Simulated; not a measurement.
# Calculated records

```cif
data_pt
_symmetry_space_group_name_H-M 'Fm-3m'
_symmetry_Int_Tables_number 225
_cell_length_a 3.9178
_cell_length_b 3.9178
_cell_length_c 3.9178
_cell_angle_alpha 90.000
_cell_angle_beta 90.000
_cell_angle_gamma 90.000
_cell_volume 60.13
loop_
_atom_site_label
_atom_site_type_symbol
_atom_site_symmetry_multiplicity
_atom_site_Wyckoff_symbol
_atom_site_fract_x
_atom_site_fract_y
_atom_site_fract_z
_atom_site_occupancy
Pt1 Pt 4 a 0.00000 0.00000 0.00000 1
_calc_subject 'Pt (Fm-3m, 1 atom in the cell): from the cell to its phonons'
_calc_method 'DFT PBEsol, scalar-relativistic, plane waves, PAW'
_calc_program 'unnamed code'
_calc_settings_of_one_run 'cutoff 420 eV, 20×20×20 k-mesh, 4×4×4 q-mesh, Methfessel-Paxton occupations, smearing width 0.2 eV'
_calc_cost '2 runs, 3.2 min in all on 4 threads of Arm Neoverse V1, shared host (the runs of this entry)'
_calc_notes 'With no gap, or one that is small against the smearing, the frequencies hang on the k mesh and the smearing, most of all near Kohn anomalies. Spin-orbit coupling is left out, which can matter for the heavy elements here. These are harmonic frequencies at zero temperature: anharmonic shifts, linewidths and thermal expansion are left out.'
_calc_space_group_within_0p01_a 'Fm-3m'
_calc_volume_per_atom '15.0 Å³'
_calc_electronic_character 'no gap on this mesh'
_calc_lowest_mode_on_the_q_mesh_acoustic_modes_at_gamma_apart '55.3 cm⁻¹'
_calc_highest_frequency_on_the_path_or_at_a_solved_wavevector '199 cm⁻¹'
_calc_zero_point_energy_per_atom '22.7 meV'
_calc_heat_capacity_at_300_k '24.2 J/(mol atoms K)'
_calc_vibrational_entropy_at_300_k '40.4 J/(mol atoms K)'
_calc_debye_temperature_second_moment '240 K'
_calc_imaginary_modes_on_the_4x4x4_q_mesh 'none'
```

[Logs are printed without paths, hosts, clocks, repeated set-up lines and the standing remarks that a program may print on its own settings, such as how far it seeks lower states.]

[Hosts, paths, dates, database ids (printed as entryN), source tags and the programs' standing remarks are cut or masked in the printed files.]
